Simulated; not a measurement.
# Li5SbO5 (C2/m): V_Li (site 1), q = +1, part 2 of 2

Aim: the structure, spin and electronic states of V_Li (site 1) in Li5SbO5 (C2/m) with charge +1. The model is a cell of 88 host atoms with 1 Li taken out.

Plane-wave PAW DFT, PBEsol; relaxation and single points of a defect supercell at fixed charge in a uniform background.

So far: Set-up; Relaxation, PBEsol.

## (3) Single point

Level of this step: plane-wave PAW DFT, PBEsol; single point of a charged defect supercell on the structure relaxed with PBEsol.

Defect states can disperse in a cell of this size, so the energy is taken again at a 2×2×2 shifted mesh, on the relaxed structure. This run also reports how far each state near the gap is spread.

The sampling is now a 2×2×2 shifted mesh.

qp1.point/input.yaml

```yaml
crystal:
  checkpoint: "../qp1.relax_smeared.run"
  host: checkpoint
total_charge: 1
basis:
  ecutwfc: 420
  xc_grid: 2
hamiltonian:
  xc: pbesol
kpoints:
  mp_grid: { grid: [2, 2, 2], shift: [0.5, 0.5, 0.5] }
scf:
  occupations: { method: fermi_dirac, width: 0.01 }
  max_iter: 80
output:
  forces: true
  eigenvalues: true
  charged_corrections:
    epsilon: [3.28, 3.42, 3.24]
    static_epsilon: [[14.06, 0.0, 0.71], [0.0, 11.71, 0.0], [0.71, 0.0, 10.3]]
    defect_position: [0.655726, 0.655726, 0.569986]
  eigenstates: { localisation: true }
  populations: true
  band_densities: [{ bands: [v1, v1] }, { bands: [c1, c1] }]
  write_density: true
  write_potential: true
  volumetric_format: npy
checkpoint:
  read: "../qp1.relax_smeared.run"
  write: "../qp1.point.run"
  compress: false
  write_wavefunctions: false
  write_every: 100000
```

Started as:

```bash
dft run input.yaml --threads 4 --pin off --max-ram 7536MiB --backend cpu --events-out ev --progress --plain --runs-dir out
```

Numbers of over 12 decimals in the logs are rounded to 6 here.

Log:

```text
[...]
crystal.checkpoint: the structure is that of <dir>, a `relax` run, at its step 15: its result, under pbesol at a charge of 1 e; 87 atoms read, 0 with a starting moment; crystal.structure_sha256 for this input is
[...]
Crystal: 87 atoms, lattice volume = 855.080 Å³
Basis set: ecut = 420 eV, 16739 PW (Γ), exchange–correlation on 144×144×160 points (8 copies of the dense FFT grid, shifted against one another)
Bands: 325, of which v1, the nominal top of the filled ones, is band 238 counted from 1 (237 counted from 0)
Symmetry: 1 space group operations
[...]
k-points: 4 of 8 (time reversal used)
[...]
Stability of the state it starts from, as read at its close in the unpolarized treatment: not read negative (Ritz values of 1 − χ₀K, real part plus size of imaginary part, from 1.0 to 1.2, by its mixing steps under no symmetry)
[...]
iter 1 solved again at ethr=7.55e-5 eV; its pass at ethr=3.10e-3 eV (dr2=3.59e-1 eV) is discarded
[...]
SCF iter  16: F=-81682.302259 eV  HF=-81682.302259 eV  |F-HF|=6.47e-8  |Δ(HF+E_count)|=   1.05e-8  Δρ=2.54e-6  dr2=7.22e-8  ethr=2.10e-11  ⟨swp⟩=17.2  Hψ=8955  notcnv=0
SCF 1 converged in 16 iterations: F = -81682.302259 eV  dr2 = 7.22e-8
[...]
SCF converged after 16 iterations
Free energy (F): -81682.302259 eV
[...]
Internal energy: -81682.280649 eV  (E = F + TS)
E sigma→0 (E₀):  -81682.291454 eV
Entropy (-TS):   -0.021610 eV (-0.248 meV/atom)
Fermi energy:    4.730690 eV
[...]
--- Forces (eV/Å), atoms counted from 1 ---
  atom   1  Li     0.00210058     0.00019400     0.01786583
  atom   2  Li     0.00125122     0.00138518     0.00357606
  [... 22 atoms left out ...]
  atom  25  Li    -0.00253514    -0.00540035     0.01150242
  [... 12 atoms left out ...]
  atom  38  Li     0.01480977    -0.01454448    -0.02425900
  [... 5 atoms left out ...]
  atom  44  O      0.04826737     0.00518446    -0.01012388
  [... 2 atoms left out ...]
  atom  47  Li    -0.00430721     0.00236822     0.00849552
  [... 12 atoms left out ...]
  atom  60  Li     0.02238443     0.01549273    -0.01662422
  [... 5 atoms left out ...]
  atom  66  O      0.04075464    -0.00058127    -0.00696140
  atom  67  Li    -0.00636694    -0.00055524     0.00867567
  [... 5 atoms left out ...]
  atom  73  O     -0.06395072    -0.00343803     0.03985172
  [... 10 atoms left out ...]
  atom  84  O     -0.01594214    -0.00601400     0.02357911
  [... 1 atom left out ...]
  atom  86  O     -0.03030220    -0.00515120    -0.06241032
  [... 1 atom left out ...]
  max |Σ_I F_I| component: 1.55e-4 eV/Å
--- Charged-cell corrections in eV (Makov–Payne, q = +1.000 e, ε = [3.280, 3.420, 3.240] of the electrons, [[14.060, 0.000, 0.710], [0.000, 11.710, 0.000], [0.710, 0.000, 10.300]] with the ions) ---
[...]
F Makov-Payne    = n/a  (the rows are of the electrons' constant alone; dft place-levels tells what screens the charge)
[...]
--- Band table (eV) ---
[...]
[... further k-points left out ...]
--- Löwdin populations: 87 sites ---
  site symbol       q [e]
     0     Li      2.2556
     1     Li      2.2415
  [... 22 atoms left out ...]
    24     Li      2.2588
  [... 12 atoms left out ...]
    37     Li      2.2550
  [... 5 atoms left out ...]
    43      O      7.0238
  [... 2 atoms left out ...]
    46     Li      2.2592
  [... 12 atoms left out ...]
    59     Li      2.2538
  [... 5 atoms left out ...]
    65      O      7.0255
    66     Li      2.2539
  [... 5 atoms left out ...]
    72      O      7.0097
  [... 10 atoms left out ...]
    83      O      6.9098
  [... 1 atom left out ...]
    85      O      6.9828
  [... 1 atom left out ...]
  spilling = 0.009208 (of n_electrons = 476.000000)
--- Band densities, each state counted as filled ---
  window                                       electrons  max residual (eV)  cut levels
  bands: [v1, v1]                               2.000000             2.4e-9           0
  bands: [c1, c1]                               2.000000             9.8e-8           0
```

Run time: 2.6 min. Hardware: 4 threads of Arm Neoverse V1, shared host; peak memory 5 GiB.

Under PBEsol at a 2×2×2 shifted mesh the largest force component on this structure is 0.08 eV/Å.

States next to the filling edge at the first k-point, on the run's own zero (eigenstates.tsv). The participation number counts the atoms that a state is spread over, of 87; bands count from 0.

| spin | band | energy (eV) | occupation | participation | largest share on | share |
| --- | --- | --- | --- | --- | --- | --- |
| both | 232 | 4.644 | 2.00 | 25.3 | O74 | 0.10 |
| both | 233 | 4.651 | 2.00 | 16.4 | O30 | 0.10 |
| both | 234 | 4.678 | 1.99 | 19.0 | O41 | 0.09 |
| both | 235 | 4.681 | 1.99 | 18.6 | O84 | 0.09 |
| both | 236 | 4.715 | 1.67 | 35.3 | O75 | 0.05 |
| both | 237 | 4.731 | 1.01 | 27.7 | O63 | 0.07 |
| both | 238 | 4.780 | 0.01 | 19.7 | O19 | 0.09 |
| both | 239 | 8.438 | 0.00 | 59.1 | Sb6 | 0.04 |
| both | 240 | 8.791 | 0.00 | 54.1 | Sb17 | 0.04 |
| both | 241 | 8.830 | 0.00 | 46.6 | Sb6 | 0.05 |
| both | 242 | 9.090 | 0.00 | 42.8 | Sb61 | 0.05 |

Löwdin populations of the atoms near the centre, and their excess over far atoms of the same element, which can also hold differences between inequivalent host sites (the log counts sites from 0):

| atom | distance from the centre (Å) | electrons | excess |
| --- | --- | --- | --- |
| O73 | 2.10 | 7.010 | -0.021 |
| O86 | 2.20 | 6.983 | -0.048 |
| O44 | 2.20 | 7.024 | -0.007 |
| O66 | 2.21 | 7.026 | -0.005 |
| O84 | 2.39 | 6.910 | -0.121 |
| Li47 | 2.54 | 2.259 | 0.003 |
| Li25 | 2.54 | 2.259 | 0.003 |
| Li60 | 2.58 | 2.254 | -0.002 |

Electrostatic potential energy in the ab plane at fractional z = 0.570, through the centre, with atoms of Li and O within 0.45 Å of it. With pseudopotentials it is smooth inside the atoms' cores, unlike the true potential.

Values in eV, 13 rows by 16 columns, each cell a mean:
```
-10 -11   3   9   9  -4 -28 -15 -10 -11   3   9   9   1 -27 -16
 -1   3   5   8   9   8  -1 -12   5   3   4   8   9   8  -3 -22
  7   7   8   9   9   8   8  10  11  11  10   8   5   8   9   9
  7  -5  -6   7   8   9   8   9  11  12  12  11   8   7   8   9
  7   1 -21 -11   7   7   3   3   8  11  12  12  11   8   2   2
 -8   4   4  -2   5   8   0 -13  -9   5  11  12  12   9  -1 -14
-17  -9   6   9   9  -2 -15 -10 -17  -9   6  10  11   8  -8 -10
 -7  -5   3   8   9   6 -21 -24  -3  -5   2   8   9   8 -16 -26
 -6   7   7   8   9   8   7  -4   3   7   7   6   8   8   7  -8
  7   3   6   9   9   9   9   9   8   2   5   6  -1   7   9   9
  8  -6 -19   1   9   8   7   8   8  -6 -20  -1   8   7   6   7
  1   6  -9 -12   6   8   0  -6   2   6  -7 -12   5   7   0  -6
-16  -3   7   6   7  -3  -6 -13 -16  -2   7   7   7   5  -1 -12
```
Columns run along a (10.5 Å; values clipped at the 3rd and 97th percentile), rows up along b (10.5 Å). Atoms in or near the plane, at fractional coordinates: Li at (0.15, 0.15), O at (0.43, 0.43), Li at (0.16, 0.65), O at (0.41, 0.95), Li at (0.66, 0.16), O at (0.95, 0.41), O at (0.93, 0.93).

Valence density in the ab plane at fractional z = 0.570, through the centre, with atoms of Li and O within 0.45 Å of it. It is the smooth field of the valence electrons, not physical close to the nuclei.

Ten steps, logarithmic in the rise over the least value, from '0' (0.0 e/Å³) to '9' (6.1 e/Å³), each cell a mean:
```
56543211358986566542111368975
54443211136998644433211247998
64333321113688643333322125799
64323332111245543223443212467
44322344321112332112455421124
22221244432101111001245542111
11465223443211000000124543211
21389722333322210000002333322
33259962122333321000000123333
44324663222344543210000122345
65432122344445655321001233456
66543212356655665432101245555
56543211257986555532101257876
64443211136999644433211136998
75333321113689853333321124799
76322333211357753234443212468
55322344321123443223565421134
33321234432111222212456542112
12464113443211112563245653211
21489721233322222699523443322
33269962222333332279841233333
44324763333344544325642223344
65432223455445655432222344445
66543212467765665432112466655
```
Columns run along a (10.5 Å), rows up along b (10.5 Å). Atoms in or near the plane, at fractional coordinates: Li at (0.15, 0.15), O at (0.43, 0.43), Li at (0.16, 0.65), O at (0.41, 0.95), Li at (0.66, 0.16), O at (0.95, 0.41), O at (0.93, 0.93).

From the caveats of place-levels on the PBEsol run of this state at a 2×2×2 shifted mesh, each cut to its opening words:

- charge +1: it parts from the run at its places by a charge that spreads by about 3.4 Å along one vector (1.3 Å or more is wide), by its potential at epsilon [3.28, 3.42, [...]
- charge +1: its displacements don't fall off away from the defect: farther atoms stand 0.017 Å off the host's places

## (4) What came out

| Property | Result |
| --- | --- |
| charge | +1 |
| total moment | none, the run has no spin polarisation |
| energy over the lowest state of this charge, uncorrected | 0.03 eV |
| energy gained in the first finished relaxation of this state as set up | 1.51 eV, from the randomly displaced start |
| largest displacement from the ideal sites | 0.19 Å |
| atoms nearest to the centre | O 2.10, O 2.20, O 2.20, O 2.21, O 2.39, Li 2.54, Li 2.54, Li 2.58, Li 2.59 Å |
| states at the filling edge | filled in part |

What this shows: At charge +1 the cell relaxes by 1.51 eV from its start (a figure that depends in part on that start) in its first finished relaxation; after the last one (PBEsol) atoms stand up to 0.19 Å from the ideal sites. place-levels (PBEsol) holds charge +1 at 2 μB (lowest) and 0 μB (0.02 eV over the lowest), and puts (+1/0) at 0.00 eV (with band filling) above the valence top, with a gap of 3.13 eV. Another run of this charge, with another spin or start, lies 0.03 eV lower under PBEsol at a 2×2×2 shifted mesh, a margin that sampling or further relaxation can turn. The energy fell by 1.515 eV from the randomly displaced start; against the sites as typed, O84 ends farthest off, by 0.19 Å, once the mean shift is taken out. Under PBEsol at a 2×2×2 shifted mesh, some levels at the filling edge are filled in part, under a smearing of 0.01 eV. Fixed occupations did not converge here, and a width of 0.01 eV did. Keep in mind: the images are only 8.1 Å apart; PBEsol makes the gap too small and tends to spread out bound carriers; spin–orbit coupling, which can matter with heavy atoms, is left out.

[Logs are printed without paths, hosts, clocks, repeated set-up lines and the standing remarks that a program may print on its own settings, such as how far it seeks lower states.]

[Hosts, paths, dates, database ids (printed as entryN), source tags and the programs' standing remarks are cut or masked in the printed files.]

[A defect's name tells the site on which it was built; relaxed atoms can leave that site.]

[For some hosts the program warned that the k-mesh of the response run may be too coarse for force constants and the static dielectric constant; such warnings are not shown here.]
